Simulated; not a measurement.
**A convergence test on WSe2 (P6_3/mmc): k mesh of the hybrid**

Aim: see how gap, energy and time of WSe2 (P6_3/mmc) follow the k mesh of the hybrid.

Main program and level: unnamed code; DFT, HSE06, plane waves, PAW.

The database entry behind the starting cell differs from later determinations by our own check (a about 0.2 % long), so it need not match the best structure at ambient conditions.

## Step 1: Set-up

The structure is hexagonal, space group P6_3/mmc (No. 194). The conventional cell has a = 3.290 Å, b = 3.290 Å, c = 12.970 Å, α = 90.00°, β = 90.00°, γ = 120.00°. Nearest to W lie 6 Se at 2.53 Å. Nearest to Se lie 3 W at 2.53 Å. Farther neighbours and most contacts between anions are not listed.

The cell and positions come from the Crystallography Open Database and are kept as given unless a step says otherwise. Spin-orbit coupling is left out unless a step names it. The default PAW set here is soft_2. Its files were made with PBE.

## Step 2: k mesh of the hybrid: 6×6×1

Contents of input.yaml:

```yaml
crystal:
  lattice:
    - [3.29, 0.0, 0.0]
    - [-1.645, 2.8492235785, 0.0]
    - [0.0, 0.0, 12.97]
  atoms:
    - { symbol: W, position: [0.3333333333, 0.6666666667, 0.25] }
    - { symbol: W, position: [0.6666666667, 0.3333333333, 0.75] }
    - { symbol: Se, position: [0.3333333333, 0.6666666667, 0.621] }
    - { symbol: Se, position: [0.6666666667, 0.3333333333, 0.121] }
    - { symbol: Se, position: [0.3333333333, 0.6666666667, 0.879] }
    - { symbol: Se, position: [0.6666666667, 0.3333333333, 0.379] }
kpoints:
  mp_grid: { grid: [6, 6, 1] }
  band_path:
    path:
      - [0.0, 0.0, 0.0]
      - [0.5, 0.0, 0.0]
      - [0.33333333, 0.33333333, 0.0]
      - [0.0, 0.0, 0.5]
      - [0.5, 0.0, 0.5]
      - [0.33333333, 0.33333333, 0.5]
      - [0.1666666667, 0.1666666667, 0.0]
    npoints: 1
hamiltonian:
  xc: hse06
scf:
  occupations: { method: fixed }
  n_extra_bands: 6
output:
  eigenvalues: true
  write_density: true
  write_potential: true
  elf: true
  volumetric_format: npy
```

Launch:

```bash
$ dft run input.yaml --threads 3 --pin off --max-ram 92160MiB --backend cuda --events-out ev --progress --plain --runs-dir out --devices 1 --max-vram 13GiB
```

Numbers of over 12 decimals in the logs are rounded to 6 here.

Log:

```text
scf.n_extra_bands = 6 over 46 filled bands (N_el = 92.0): the run solves 52 bands
GPUs: using 1 of 1 available (devices: 1).
Engine: dft, x86_64-unknown-linux-gnu
Pseudopotentials: kind: paw
Pseudopotential: W, paw, valence charge 14, recommended cutoff 420 eV (normal), W.paw
Pseudopotential: Se, paw, valence charge 16, recommended cutoff 420 eV (normal), Se.paw
Functional definition: HSE06
  parameter a = 0.25
  parameter omega = 0.11/bohr
  exchange = pbe_x - a*pbe_x_sr(omega) + a*exact_x_sr(omega)
  correlation = pbe_c
davidson cushion auto → on  (no smearing: the cushion is to keep the highest requested band from converging to the state above it; pin scf.eigensolver.cushion to override)
device memory: the entry about to start is reckoned to put 2.4 GiB on a device that reports 71.9 GiB free (of which the cap on the GPU budget leaves the run 13.0 GiB)
GPU FFT provider: cuFFT
GPU libraries: cuBLAS 13.8.2, cuFFT 12.4.0, cuSOLVER 12.3.4
Crystal: 6 atoms, lattice volume = 121.580 Å³
Basis set: ecut = 420 eV, 2419 PW (Γ)
Bands: 52, of which v1, the nominal top of the filled ones, is band 46 counted from 1 (45 counted from 0)
Symmetry: 24 space group operations
Space group: P63/mmc (ITA 194), of the structure as read, at distance tolerance 5.0e-5 Å
k-points: 7 of 36
Non-local potential: W, projectors of the file, l = 0: 3, l = 1: 2, l = 2: 2, l = 3: 1
Non-local potential: Se, projectors of the file, l = 0: 2, l = 1: 2, l = 2: 3, l = 3: 1
PAW form: soft (Blöchl's): semilocal exchange-correlation on the pseudo side does not see the compensation charge
PAW frozen core: W, regenerated for the run's functional, and the local potential with it (the file was generated under x = pbe(κ = 0.804, μ = 0.219515), c = pbe(β = 0.066725))
PAW frozen core: Se, regenerated for the run's functional, and the local potential with it (the file was generated under x = pbe(κ = 0.804, μ = 0.219515), c = pbe(β = 0.066725))
PAW one-centre angular grid: W, 590 points (default); XC on 64 Gauss nodes
PAW one-centre angular grid: Se, 590 points (default); XC on 64 Gauss nodes
Initial density: superposition of atomic densities (neutral atoms: chi_scale 0, normalization atom), corrected by the library's trained network
Initial wavefunctions: pseudopotential atomic-orbital guess
GPU buffer pool allocated for 51840 grid points (all kernels)
GPU transforms: local potential and band sums: pruned to the plane-wave sphere, on 24×24×90
Functional: x = pbe(κ = 0.804, μ = 0.219515), c = pbe(β = 0.066725), warm-up for x = pbe(κ = 0.804, μ = 0.219515) + 0.25 (exact − pbe) at short range (hse, ω = 0.207870 Å⁻¹), c = pbe(β = 0.066725); HSE06 as pw.x's `hse` composes it (authors' and Libxc's form: `xc: wpbeh`)
SCF iter   1: F=—  HF=-42649.160261 eV  |F-HF|=—  |Δ(HF+E_count)|=         —  Δρ=6.41e-3  dr2=6.17e-2  ethr=1.77e-3  ⟨swp⟩=5.1  Hψ=1441  notcnv=0
preconditioner: auto → none  [insulator: Δε(μ)=0.957 eV  Ē_g=8.046 eV  n_scr=40 (ndim 8)  ℏωp=20.2 eV  f_vac=0.044]
SCF iter   2: F=—  HF=-42649.193805 eV  |F-HF|=—  |Δ(HF+E_count)|=   3.35e-2  Δρ=7.46e-3  dr2=2.45e-1  ethr=6.70e-5  ⟨swp⟩=4.3  Hψ=1030  notcnv=0  defer=1
iter 3 solved again at ethr=6.32e-6 eV; its pass at ethr=6.70e-5 eV (dr2=5.82e-3 eV) is discarded
SCF iter   3: F=—  HF=-42649.160416 eV  |F-HF|=—  |Δ(HF+E_count)|=   3.34e-2  Δρ=2.15e-3  dr2=5.88e-3  ethr=6.32e-6  ⟨swp⟩=2.0  Hψ=1716  notcnv=0
SCF iter   4: F=—  HF=-42649.161702 eV  |F-HF|=—  |Δ(HF+E_count)|=   1.29e-3  Δρ=7.58e-4  dr2=1.83e-4  ethr=6.32e-6  ⟨swp⟩=3.0  Hψ=851  notcnv=0
SCF iter   5: F=-42649.162092 eV  HF=-42649.162088 eV  |F-HF|=3.18e-6  |Δ(HF+E_count)|=   3.87e-4  Δρ=1.12e-4  dr2=5.38e-6  ethr=1.99e-7  ⟨swp⟩=3.4  Hψ=1074  notcnv=0
SCF 1 stopped early in 5 iterations: F = -42649.162092 eV  dr2 = 5.38e-6
  greatest PAW one-centre occupation: 1.000 electrons in one spin orbital (limit 2), on the Se atom at site 4 (counted from 0), in its partial waves of l = 2
[...]
SCF iter   4: F=—  HF=-42657.125821 eV  |F-HF|=—  |Δ(HF+E_count)|=   4.11e-4  Δρ=4.00e-4  dr2=1.87e-4  ethr=5.85e-8  ⟨swp⟩=4.0  Hψ=1255  notcnv=0
SCF iter   5: F=—  HF=-42657.125815 eV  |F-HF|=—  |Δ(HF+E_count)|=   5.78e-6  Δρ=4.36e-5  dr2=5.32e-5  ethr=5.85e-8  ⟨swp⟩=3.0  Hψ=904  notcnv=0
SCF iter   6: F=—  HF=-42657.126296 eV  |F-HF|=—  |Δ(HF+E_count)|=   4.81e-4  Δρ=1.16e-4  dr2=5.17e-5  ethr=1.66e-9  ⟨swp⟩=4.6  Hψ=1524  notcnv=0
SCF iter   7: F=-42657.126284 eV  HF=-42657.126285 eV  |F-HF|=5.70e-7  |Δ(HF+E_count)|=   1.07e-5  Δρ=2.59e-5  dr2=1.68e-6  ethr=1.66e-9  ⟨swp⟩=4.4  Hψ=1230  notcnv=0
SCF 2 stopped early in 7 iterations: F = -42657.126284 eV  dr2 = 1.68e-6
hybrid outer 1: dexx = +2.261e-2 eV, tail = 1.95e-4 eV
GPU FFT provider: cuFFT
GPU libraries: cuBLAS 13.8.2, cuFFT 12.4.0, cuSOLVER 12.3.4
GPU buffer pool allocated for 51840 grid points (all kernels)
GPU transforms: local potential and band sums: pruned to the plane-wave sphere, on 24×24×90
Exchange kernel: α = 0.2500, screened, ω = 0.2079 Å⁻¹, Wigner–Seitz truncation, v(0) = 1029.4047 eV·Å³, q-mesh 6×6×1, nearest image of the exchange supercell L = 12.97 Å, pair-density grid 15×15×60, without the augmentation charges, whose exchange is taken in its separable form by FFT convolution over the k-point mesh (sized by the pseudopotential files, 20×20×90 at the most), smooth part of the exact exchange by density-matrix convolution in up to 2.49 GiB of GPU memory as planned if the GPU has room (build and FFT work areas not counted)
Frozen-core exchange: fock
SCF iter   1: F=—  HF=-42657.126861 eV  |F-HF|=—  |Δ(HF+E_count)|=         —  Δρ=6.03e-5  dr2=2.94e-6  ethr=1.06e-6  ⟨swp⟩=2.0  Hψ=805  notcnv=0
preconditioner: auto → none  [insulator: Δε(μ)=1.449 eV  Ē_g=9.245 eV  n_scr=40 (ndim 8)  ℏωp=20.2 eV  f_vac=0.045]
SCF iter   2: F=—  HF=-42657.126864 eV  |F-HF|=—  |Δ(HF+E_count)|=   2.27e-6  Δρ=2.56e-5  dr2=9.97e-7  ethr=2.72e-9  ⟨swp⟩=4.0  Hψ=1352  notcnv=0
iter 3 solved again at ethr=4.65e-11 eV; its pass at ethr=6.07e-10 eV (dr2=4.28e-8 eV) is discarded
SCF iter   3: F=—  HF=-42657.126864 eV  |F-HF|=—  |Δ(HF+E_count)|=   1.87e-7  Δρ=4.94e-6  dr2=4.09e-7  ethr=4.65e-11  ⟨swp⟩=2.0  Hψ=1860  notcnv=0
SCF iter   4: F=—  HF=-42657.126866 eV  |F-HF|=—  |Δ(HF+E_count)|=   2.31e-6  Δρ=9.92e-6  dr2=1.61e-7  ethr=4.65e-11  ⟨swp⟩=4.6  Hψ=1396  notcnv=0
SCF iter   5: F=-42657.126866 eV  HF=-42657.126866 eV  |F-HF|=4.10e-8  |Δ(HF+E_count)|=   3.30e-8  Δρ=3.48e-6  dr2=6.27e-8  ethr=4.65e-11  ⟨swp⟩=3.0  Hψ=962  notcnv=0
SCF 3 converged in 5 iterations: F = -42657.126866 eV  dr2 = 6.27e-8
[...]
hybrid outer 2: dexx = +3.180e-6 eV, tail = 2.18e-7 eV, Δε = 1.19e-3 eV (about 7.49e-5 eV left of the loop's levels)
device memory: the entry about to start is reckoned to put 0.9 GiB on a device that reports 61.7 GiB free (of which the cap on the GPU budget leaves the run 13.0 GiB)
NSCF: frozen V_eff on 7 k-points
hybrid SCF converged: 2 outer / 12 inner (+5 warm-up), last move |dexx| = 3.18e-6 eV, tail = 2.18e-7 eV
Stability not checked: this state was not tested for a lower state beside it, because the functional holds exact exchange (a hybrid, or Hartree-Fock), whose exchange loop this test does not read (fock_operator; see scf.lower_state_search)
Free energy (F): -42657.126866 eV
Frozen-core exchange: fock
Harris-Foulkes:  -42657.126866 eV  (|F-HF|=4.10e-8)
Internal energy: -42657.126866 eV  (E = F + TS)
E sigma→0 (E₀):  -42657.126866 eV
Fermi energy:    12.637477 eV
--- Per-component energies (eV) ---
  E_band       = -1939.426956
  E_kinetic    = 1372.787191
  E_local      = -11410.178862  (includes V_loc(G=0)·N_el)
  E_nonlocal   = -2380.259240
  E_hartree    = 5487.762719
  E_xc         = -760.997734
  E_vxc        = -695.679612  (∫ρ·V_xc dr)
  E_exx        = -354.569490  (= α·E_x^exact, valence–valence)
  E_paw        = -24606.693917  (= ΣΔE_a)
  E_vpaw       = 907.513236  (= ΣTr[D̂ρ^β])
  E_aug_tail   = -0.002481  (compensation charges beyond the density's cutoff)
  E_ewald      = -9994.845457
  E_core_change = -10.129596  (= ΣΔE_core)
  E_smearing   = -0.000000  (= −TS)
  E_closure    = 0.000000  (closes the sum)
  Σ components = -42657.126866   (vs F -42657.126866, Δ=0.00e0)
--- Band table (eV; the first three rows and the last of 7) ---
  k-point 0: bands = [... 42 lower, 10.9454, 11.3230, 11.4109, 12.6375, 15.9107, 15.9107, 15.9642, 15.9642, ... 2 higher]
  k-point 1: bands = [... 42 lower, 10.5153, 11.3496, 11.4104, 11.8873, 14.8472, 15.4534, 15.4631, 15.5482, ... 2 higher]
  k-point 2: bands = [... 42 lower, 10.7251, 10.7563, 10.9224, 10.9887, 14.7237, 15.1159, 15.3084, 15.5549, ... 2 higher]
  k-point 6: bands = [... 42 lower, 9.6951, 9.6951, 12.1627, 12.4262, 14.4138, 14.4138, 15.1164, 16.4247, ... 2 higher]
```

Wall time 46 s (1 × NVIDIA H100 80GB HBM3 (shared by 6 runs) with 3 threads of AMD EPYC 7R13 (Zen 3), shared host); peak memory 1.3 GiB; 33 s of CPU time.

Reading the cycles: dr2 is the Hartree energy of the density residual (eV), the measure of convergence; HF is the Harris–Foulkes estimate of the energy, which meets the free energy F at convergence.

Numbers from this step:

* gap: 1.449 eV
* valence top at: Γ
* conduction bottom at: k = (0.167, 0.167, 0.000)
* least direct gap: 1.988 eV
* exact-exchange fraction: 0.25

The gap is indirect, with the least direct gap 0.54 eV higher.

## Step 3: k mesh of the hybrid: 6×6×2

input.yaml, as its differences from that of step 2:

```diff
@@ -13,3 +13,3 @@
 kpoints:
-  mp_grid: { grid: [6, 6, 1] }
+  mp_grid: { grid: [6, 6, 2] }
   band_path:
```

Log:

```text
[...]
GPUs: using 1 of 1 available (devices: 1).
[...]
GPU FFT provider: cuFFT
GPU libraries: cuBLAS 13.8.2, cuFFT 12.4.0, cuSOLVER 12.3.4
Crystal: 6 atoms, lattice volume = 121.580 Å³
Basis set: ecut = 420 eV, 2419 PW (Γ)
Bands: 52, of which v1, the nominal top of the filled ones, is band 46 counted from 1 (45 counted from 0)
[... 1 set-up line as in the run before ...]
[...]
k-points: 14 of 72
[...]
Fermi energy:    12.634012 eV
[...]
--- Band table (eV; the first three rows and the last of 14) ---
  k-point 0: bands = [... 42 lower, 10.9438, 11.3276, 11.4059, 12.6340, 15.9085, 15.9085, 15.9617, 15.9617, ... 2 higher]
  k-point 1: bands = [... 42 lower, 10.9119, 10.9119, 12.3695, 12.3695, 15.9102, 15.9102, 15.9102, 15.9102, ... 2 higher]
  k-point 2: bands = [... 42 lower, 10.5129, 11.3510, 11.4050, 11.8830, 14.8410, 15.4521, 15.4583, 15.5447, ... 2 higher]
  k-point 13: bands = [... 42 lower, 9.5026, 9.5026, 12.2768, 12.2768, 14.4100, 14.4100, 15.6929, 15.6929, ... 2 higher]
[key lines of the parts left out:]
Free energy (F): -42657.166890 eV
```

Elapsed: 43 s, on 1 × NVIDIA H100 80GB HBM3 (shared by 6 runs) with 3 threads; peak memory 1.5 GiB.

This step gave:

* gap: 1.446 eV
* valence top at: Γ
* conduction bottom at: k = (0.167, 0.167, 0.000)
* least direct gap: 1.985 eV

The gap is 1.446 eV, −0.003 eV from the run before at this level.

## Step 4: The series

Differences are against the last row; a negative gap means that bands overlap, and a run with a band path holds that path's time. Times are wall times on 1 × NVIDIA H100 80GB HBM3 (shared by 6 runs) with 3 threads of AMD EPYC 7R13 (Zen 3), shared host. The host was busy with other work, so they are no guide to cost.

```csv
k mesh of the hybrid,gap (eV),direct gap (eV),gap error (eV),energy error (meV/atom),irreducible k,time
6×6×1,1.449,1.988,+0.003,+6.7,7,46 s
6×6×2,1.446,1.985,+0.000,+0.0,14,43 s
```

## Step 5: Outcome

| Quantity | Value |
| --- | --- |
| 6×6×1 | 1.449 eV |
| 6×6×2 | 1.446 eV |

What this shows: The gap holds to 0.02 eV from 6×6×1 on, the cheapest setting tried. At 6×6×1 the gap is off by +0.003 eV and the energy by +7 meV/atom. The gap is read over the mesh and added points near the edges, so meshes differ mainly through the density and, for a hybrid, the exchange operator.

[Paths, hosts, dates, memory and timing lines, banners, echoed tables and standing remarks are left out of the program output.]

[Logs are printed without paths, hosts, clocks, repeated set-up lines and the standing remarks that a program may print on its own settings, such as how far it seeks lower states.]

[Runs of the session that timed out or met a known fault of the program may be left out.]

[Cells called generated may have been cut or substituted from an entry of the Crystallography Open Database or the Materials Project.]

[Hosts, paths, dates, database ids (printed as entryN), source tags and the programs' standing remarks are cut or masked in the printed files.]
